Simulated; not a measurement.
# I_i (8-fold void) in NaI (Fm-3m), charge −1, part 2 of 2

Wanted: the geometry of I_i (8-fold void) at charge −1 in NaI (Fm-3m), and the states that it brings. We take a cell of 54 host atoms with 1 I put in.

Plane-wave PAW DFT, PBEsol; relaxation and single points of a defect supercell at fixed charge in a uniform background.

So far: Set-up; Relaxing the atoms, PBEsol.

### 3. Levels and charges at this geometry

Level of this step: plane-wave PAW DFT, PBEsol; single point of a charged defect supercell on the structure relaxed with PBEsol; PAW set soft_1.

Defect states can disperse in a cell of this size, so the energy is taken again at a 2×2×2 shifted mesh, on the relaxed structure. This run also reports how far each state near the gap is spread.

The sampling is now a 2×2×2 shifted mesh.

Contents of qm1.point/input.yaml:

```yaml
crystal:
  checkpoint: "../qm1.relax.run"
  host: checkpoint
total_charge: -1
basis:
  ecutwfc: 420
  xc_grid: 2
hamiltonian:
  xc: pbesol
  pseudopotentials: { kind: paw, paw: { folder: soft_1 }, xc_functional: pbe }
kpoints:
  mp_grid: { grid: [2, 2, 2], shift: [0.5, 0.5, 0.5] }
scf:
  occupations: { method: fermi_dirac, width: 0.01 }
  max_iter: 80
output:
  forces: true
  eigenvalues: true
  charged_corrections:
    epsilon: 3.48
    static_epsilon: 7.34
    defect_position: [0.75, 0.083333, 0.75]
  eigenstates: { localisation: true }
  populations: true
  band_densities: [{ bands: [v1, v1] }, { bands: [c1, c1] }]
  write_density: true
  write_potential: true
  volumetric_format: npy
checkpoint:
  read: "../qm1.relax.run"
  write: "../qm1.point.run"
  compress: false
  write_wavefunctions: false
  write_every: 100000
```

Started as:

```
dft run input.yaml --threads 4 --pin off --max-ram 15073MiB --backend cpu --events-out ev --progress --plain --runs-dir out
```

Numbers of over 12 decimals in the logs are rounded to 6 here.

Output:

```text
[...]
crystal.checkpoint: the structure is that of <dir>, a `relax` run, at its step 8: its result, under pbesol at a charge of -1 e; 55 atoms read, 0 with a starting moment; crystal.structure_sha256 for this input is
[...]
Crystal: 55 atoms, lattice volume = 1771.634 Å³
Basis set: ecut = 420 eV, 34621 PW (Γ), exchange–correlation on 192×192×192 points (8 copies of the dense FFT grid, shifted against one another)
Bands: 432, of which v1, the nominal top of the filled ones, is band 360 counted from 1 (359 counted from 0)
Symmetry: 1 space group operations
[...]
k-points: 4 of 8 (time reversal used)
[...]
iter 1 solved again at ethr=9.01e-7 eV; its pass at ethr=3.10e-3 eV (dr2=6.49e-3 eV) is discarded
[...]
SCF iter   6: F=-248016.200860 eV  HF=-248016.200860 eV  |F-HF|=5.82e-9  |Δ(HF+E_count)|=   1.10e-7  Δρ=1.38e-6  dr2=4.80e-8  ethr=1.39e-11  ⟨swp⟩=17.8  Hψ=13868  notcnv=0
SCF 1 converged in 6 iterations: F = -248016.200860 eV  dr2 = 4.80e-8
[...]
SCF converged after 6 iterations
Free energy (F): -248016.200860 eV
[...]
Internal energy: -248016.200860 eV  (E = F + TS)
E sigma→0 (E₀):  -248016.200860 eV
Fermi energy:    6.105114 eV
[...]
--- Forces (eV/Å), atoms counted from 1 ---
  atom   1  Na    -0.00283669     0.00259714    -0.00305167
  atom   2  I      0.00570665    -0.01109142     0.00592828
  [... 2 atoms left out ...]
  atom   5  Na     0.00431572    -0.00400543    -0.00469376
  [... 10 atoms left out ...]
  atom  16  I     -0.01276633     0.00275592     0.00348610
  [... 7 atoms left out ...]
  atom  24  I     -0.01177879    -0.00442964    -0.00623608
  [... 12 atoms left out ...]
  atom  37  Na    -0.00533210    -0.00395928     0.00466026
  [... 2 atoms left out ...]
  atom  40  I     -0.00628957    -0.00448515    -0.01172200
  atom  41  Na     0.00179048     0.00251949     0.00252875
  atom  42  I     -0.03436530    -0.03398930    -0.03378288
  [... 4 atoms left out ...]
  atom  47  Na    -0.00597152     0.00569552    -0.00531285
  [... 6 atoms left out ...]
  atom  54  I     -0.00523663    -0.01281432    -0.00439049
  atom  55  I      0.03733830     0.03385229     0.03607651
  max |Σ_I F_I| component: 1.45e-6 eV/Å
--- Charged-cell corrections in eV (Makov–Payne, q = -1.000 e, ε = 3.480 of the electrons, 7.340 with the ions) ---
[...]
E_corr1          = +0.493845  (monopole, q²α_M/2εL)
  F Makov-Payne    = n/a  (the rows are of the electrons' constant alone; dft place-levels tells what screens the charge)
[...]
--- Band table (eV) ---
[...]
[... further k-points left out ...]
--- Löwdin populations: 55 sites ---
  site symbol       q [e]
     0     Na      8.3986
     1      I     17.5721
  [... 2 atoms left out ...]
     4     Na      8.3829
  [... 10 atoms left out ...]
    15      I     17.5701
  [... 7 atoms left out ...]
    23      I     17.5959
  [... 12 atoms left out ...]
    36     Na      8.3829
  [... 2 atoms left out ...]
    39      I     17.5960
    40     Na      8.3833
    41      I     17.5946
  [... 4 atoms left out ...]
    46     Na      8.3828
  [... 6 atoms left out ...]
    53      I     17.5962
    54      I     17.5310
  spilling = 0.001835 (of n_electrons = 720.000000)
--- Band densities, each state counted as filled ---
  window                                       electrons  max residual (eV)  cut levels
  bands: [v1, v1]                               2.000000             1.8e-9           0
  bands: [c1, c1]                               2.000000             4.4e-4           0
```

Elapsed: 6.1 min, on 4 threads of Arm Neoverse V2, shared host; peak memory 11 GiB.

Reading the cycles: dr2 is the Hartree energy of the density residual (eV), the measure of convergence; HF is the Harris–Foulkes estimate of the energy, which meets the free energy F at convergence.

Under PBEsol at a 2×2×2 shifted mesh the largest force component on this structure is 0.04 eV/Å.

States next to the filling edge at the first k-point, on the run's own zero (eigenstates.tsv). The participation number counts the atoms that a state is spread over, of 55; bands count from 0.

| spin | band | energy (eV) | occupation | participation | largest share on | share |
| --- | --- | --- | --- | --- | --- | --- |
| both | 354 | 3.750 | 2.00 | 7.4 | I2 | 0.21 |
| both | 355 | 3.755 | 2.00 | 10.0 | I54 | 0.17 |
| both | 356 | 3.758 | 2.00 | 9.4 | I54 | 0.17 |
| both | 357 | 4.607 | 2.00 | 4.3 | I42 | 0.37 |
| both | 358 | 4.761 | 2.00 | 5.1 | I55 | 0.29 |
| both | 359 | 4.771 | 2.00 | 5.0 | I54 | 0.31 |
| both | 360 | 7.354 | 0.00 | 51.1 | Na15 | 0.03 |
| both | 361 | 8.284 | 0.00 | 45.3 | Na41 | 0.04 |
| both | 362 | 8.362 | 0.00 | 34.4 | Na33 | 0.09 |
| both | 363 | 8.410 | 0.00 | 32.5 | Na15 | 0.07 |
| both | 364 | 8.411 | 0.00 | 32.6 | Na27 | 0.08 |

Under PBEsol at the first k-point of a 2×2×2 shifted mesh, the highest filled state is spread over 5 of 55 atoms, and the lowest empty one, 2.58 eV above it, is spread over 51 of 55 atoms.

Valence electrons by atom (Löwdin), nearest atoms first, with the excess over far atoms of the same element, which can also hold differences between inequivalent host sites (the log counts sites from 0):

| atom | distance from the centre (Å) | electrons | excess |
| --- | --- | --- | --- |
| I55 | 0.06 | 17.531 | -0.040 |
| Na47 | 2.88 | 8.383 | -0.012 |
| Na5 | 2.89 | 8.383 | -0.012 |
| Na37 | 2.89 | 8.383 | -0.012 |
| Na41 | 2.95 | 8.383 | -0.012 |
| I42 | 3.45 | 17.595 | 0.024 |
| I40 | 3.49 | 17.596 | 0.025 |
| I24 | 3.49 | 17.596 | 0.025 |

Smooth density of the highest filled band in the ac plane at fractional y = 0.083, through the centre, with atoms of I within 0.45 Å of it.

Values in units of 1e-2 Å⁻³, 13 rows by 16 columns, each cell a mean:
```
0.0 0.0 0.0 0.0 0.0 0.2 0.3 0.3 0.3 0.1 0.2 0.1 0.0 0.1 0.2 0.1
0.0 0.1 0.1 0.1 0.1 0.1 0.2 0.6 1.3 0.4 1.6 1.9 0.4 0.1 0.2 0.1
0.0 0.0 0.1 0.0 0.1 0.0 0.0 0.1 0.6 0.2 2.3 4.7 1.1 0.4 0.1 0.0
0.0 0.0 0.0 0.0 0.0 0.0 0.0 0.0 0.1 0.0 0.4 1.6 4.3 3.0 0.6 0.1
0.0 0.0 0.0 0.0 0.0 0.0 0.0 0.0 0.0 0.0 0.0 0.3 1.5 2.4 0.8 0.1
0.0 0.0 0.0 0.0 0.0 0.0 0.0 0.0 0.0 0.0 0.0 0.0 0.2 0.7 0.5 0.1
0.0 0.0 0.0 0.0 0.0 0.0 0.0 0.0 0.0 0.0 0.0 0.0 0.2 1.0 1.3 0.3
0.0 0.0 0.0 0.0 0.0 0.0 0.0 0.0 0.0 0.0 0.0 0.0 0.0 0.1 0.3 0.3
0.1 0.0 0.1 0.0 0.0 0.0 0.0 0.0 0.0 0.0 0.0 0.0 0.0 0.0 0.1 0.3
0.0 0.1 0.3 0.1 0.0 0.0 0.0 0.0 0.0 0.0 0.0 0.0 0.0 0.1 0.1 0.0
0.0 0.0 0.1 0.1 0.2 0.0 0.0 0.0 0.0 0.0 0.0 0.0 0.0 0.1 0.1 0.0
0.0 0.0 0.0 0.1 0.2 0.1 0.0 0.0 0.0 0.0 0.0 0.0 0.0 0.1 0.1 0.0
0.0 0.0 0.0 0.0 0.0 0.1 0.0 0.0 0.0 0.0 0.0 0.0 0.0 0.0 0.0 0.0
```
Columns run along a (13.6 Å), rows up along c (13.6 Å). Atoms in or near the plane, at fractional coordinates: I at (0.75, 0.75).

Smooth density of the lowest empty band in the ac plane at fractional y = 0.083, through the centre, with atoms of I within 0.45 Å of it.

Ten even steps from '0' (0.03 × 1e-3 Å⁻³) to '9' (2.55 × 1e-3 Å⁻³), each cell a mean:
```
22332233332111111111233333332100011111
11111121111111111110011222221000111111
11101356410111111111000000000000011111
11110147741011111000000001100000001100
11211012331001222110000013332100000001
22222221111112233332110002321110000111
33333344433333333444432100121232001123
44433345555445433334554321002342101223
44432222455445432222345433210011001123
44432121124555431122223444321000000123
45431257521356531147522345432100000023
45542148961135542127962134443200010012
23443212441023554211332123443210011101
12334432111123455542111123333321111111
11223444443344555555544344433222111111
11111234555555543344565555432211111111
11100012355445431111345544432100011111
22100221124555431122113455532112100122
44321367411355531159841245542125752123
56642136741124543126863124443113674223
56775322331012344321232123343210132113
56777653110001234443322233333211000123
46677765421111123345554444433221111123
34555555532111111234454444432211111112
```
Columns run along a (13.6 Å), rows up along c (13.6 Å). Atoms in or near the plane, at fractional coordinates: I at (0.75, 0.75).

Valence density in the ac plane at fractional y = 0.083, through the centre, with atoms of I within 0.45 Å of it. It is the smooth field of the valence electrons, not physical close to the nuclei.

Values in units of 1e0 e/Å³, 13 rows by 16 columns, each cell a mean:
```
0.1 0.1 0.2 0.1 0.1 0.1 0.2 0.2 0.1 0.0 0.1 0.0 0.1 0.2 0.2 0.1
0.1 0.1 0.5 0.6 0.2 0.1 0.2 0.4 0.2 0.1 0.2 0.2 0.1 0.2 0.4 0.2
0.0 0.0 0.2 0.4 0.3 0.1 0.0 0.1 0.1 0.1 0.4 3.8 2.1 0.2 0.1 0.1
0.0 0.0 0.0 0.1 0.1 0.0 0.0 0.0 0.0 0.0 0.2 3.9 7.3 0.6 0.1 0.0
0.1 0.1 0.1 0.1 0.1 0.1 0.1 0.1 0.1 0.1 0.1 0.2 0.4 0.3 0.1 0.1
0.0 0.1 0.4 0.4 0.1 0.0 0.1 0.3 0.5 0.2 0.1 0.0 0.1 0.1 0.1 0.0
0.0 0.1 0.3 0.6 0.3 0.1 0.0 0.2 0.5 0.4 0.1 0.0 0.1 0.2 0.3 0.1
0.0 0.0 0.0 0.1 0.1 0.0 0.0 0.0 0.1 0.1 0.1 0.0 0.0 0.1 0.3 0.2
0.1 0.0 0.1 0.0 0.1 0.1 0.0 0.1 0.0 0.1 0.1 0.0 0.1 0.1 0.1 0.1
0.1 0.1 0.4 0.3 0.1 0.1 0.1 0.3 0.3 0.1 0.1 0.1 0.2 0.4 0.2 0.1
0.0 0.1 0.4 0.7 0.3 0.0 0.1 0.3 0.6 0.4 0.1 0.0 0.2 0.6 0.5 0.1
0.0 0.0 0.1 0.2 0.2 0.1 0.0 0.0 0.2 0.2 0.1 0.0 0.0 0.2 0.3 0.1
0.0 0.0 0.0 0.0 0.1 0.1 0.0 0.0 0.0 0.1 0.1 0.0 0.0 0.0 0.1 0.1
```
Columns run along a (13.6 Å), rows up along c (13.6 Å). Atoms in or near the plane, at fractional coordinates: I at (0.75, 0.75).

From the caveats of place-levels on the PBEsol run of this state at a 2×2×2 shifted mesh, each cut to its opening words:

- charge −1: its alignment with the host at atomic sites is doubtful: the mean over the far sites moves by +0.1978 eV from their farther parts to their nearer, more than [...]
- charge −1: its displacements don't fall off away from the defect: farther atoms stand 0.068 Å off the host's places

### 4. Outcome

| Property | Result |
| --- | --- |
| charge | −1 |
| total moment | none, the run has no spin polarisation |
| energy gained in the first finished relaxation of this state as set up | 5.75 eV, from the start as set up |
| largest displacement from the places given at the start | 0.72 Å |
| neighbours of I55 | Na 2.89, Na 2.90, Na 2.90, Na 2.91, I 3.47, I 3.47, I 3.47, I 3.51 Å |
| correction by place-levels, image charge and alignment (PBEsol) | 0.02 eV |
| highest filled state at the first k-point | spread over 5 of 55 atoms |
| lowest empty state at the first k-point | 2.58 eV above it, spread over 51 of 55 atoms |

What this shows: At charge −1 the cell relaxes by 5.75 eV from its start (a figure that depends in part on that start) in its first finished relaxation; after the last one (PBEsol) atoms stand up to 0.72 Å from the places given at the start; at the first k-point the highest filled state is spread over 5 of 55 atoms and the lowest empty one lies 2.58 eV above it. place-levels (PBEsol) holds charge −1 at 0 μB, and puts (0/−1) at 1.92 eV above the valence top, with a gap of 3.59 eV. The energy fell by 5.754 eV from the randomly displaced start; against the sites as typed, I54 ends farthest off, by 0.72 Å, once the mean shift is taken out. Against a neutral run at the same places, place-levels reads the difference in charge as narrow (1.62 Å where it is widest against the cell, wide from 1.92 Å); the carrier so read can be that of either run. Keep in mind: PBEsol makes the gap too small and tends to spread out bound carriers; spin–orbit coupling, which can matter with heavy atoms, is left out.

[Logs are printed without paths, hosts, clocks, repeated set-up lines and the standing remarks that a program may print on its own settings, such as how far it seeks lower states.]

[Hosts, paths, dates, database ids (printed as entryN), source tags and the programs' standing remarks are cut or masked in the printed files.]

[A defect's name tells the site on which it was built; relaxed atoms can leave that site.]

[For some hosts the program warned that the k-mesh of the response run may be too coarse for force constants and the static dielectric constant; such warnings are not shown here.]
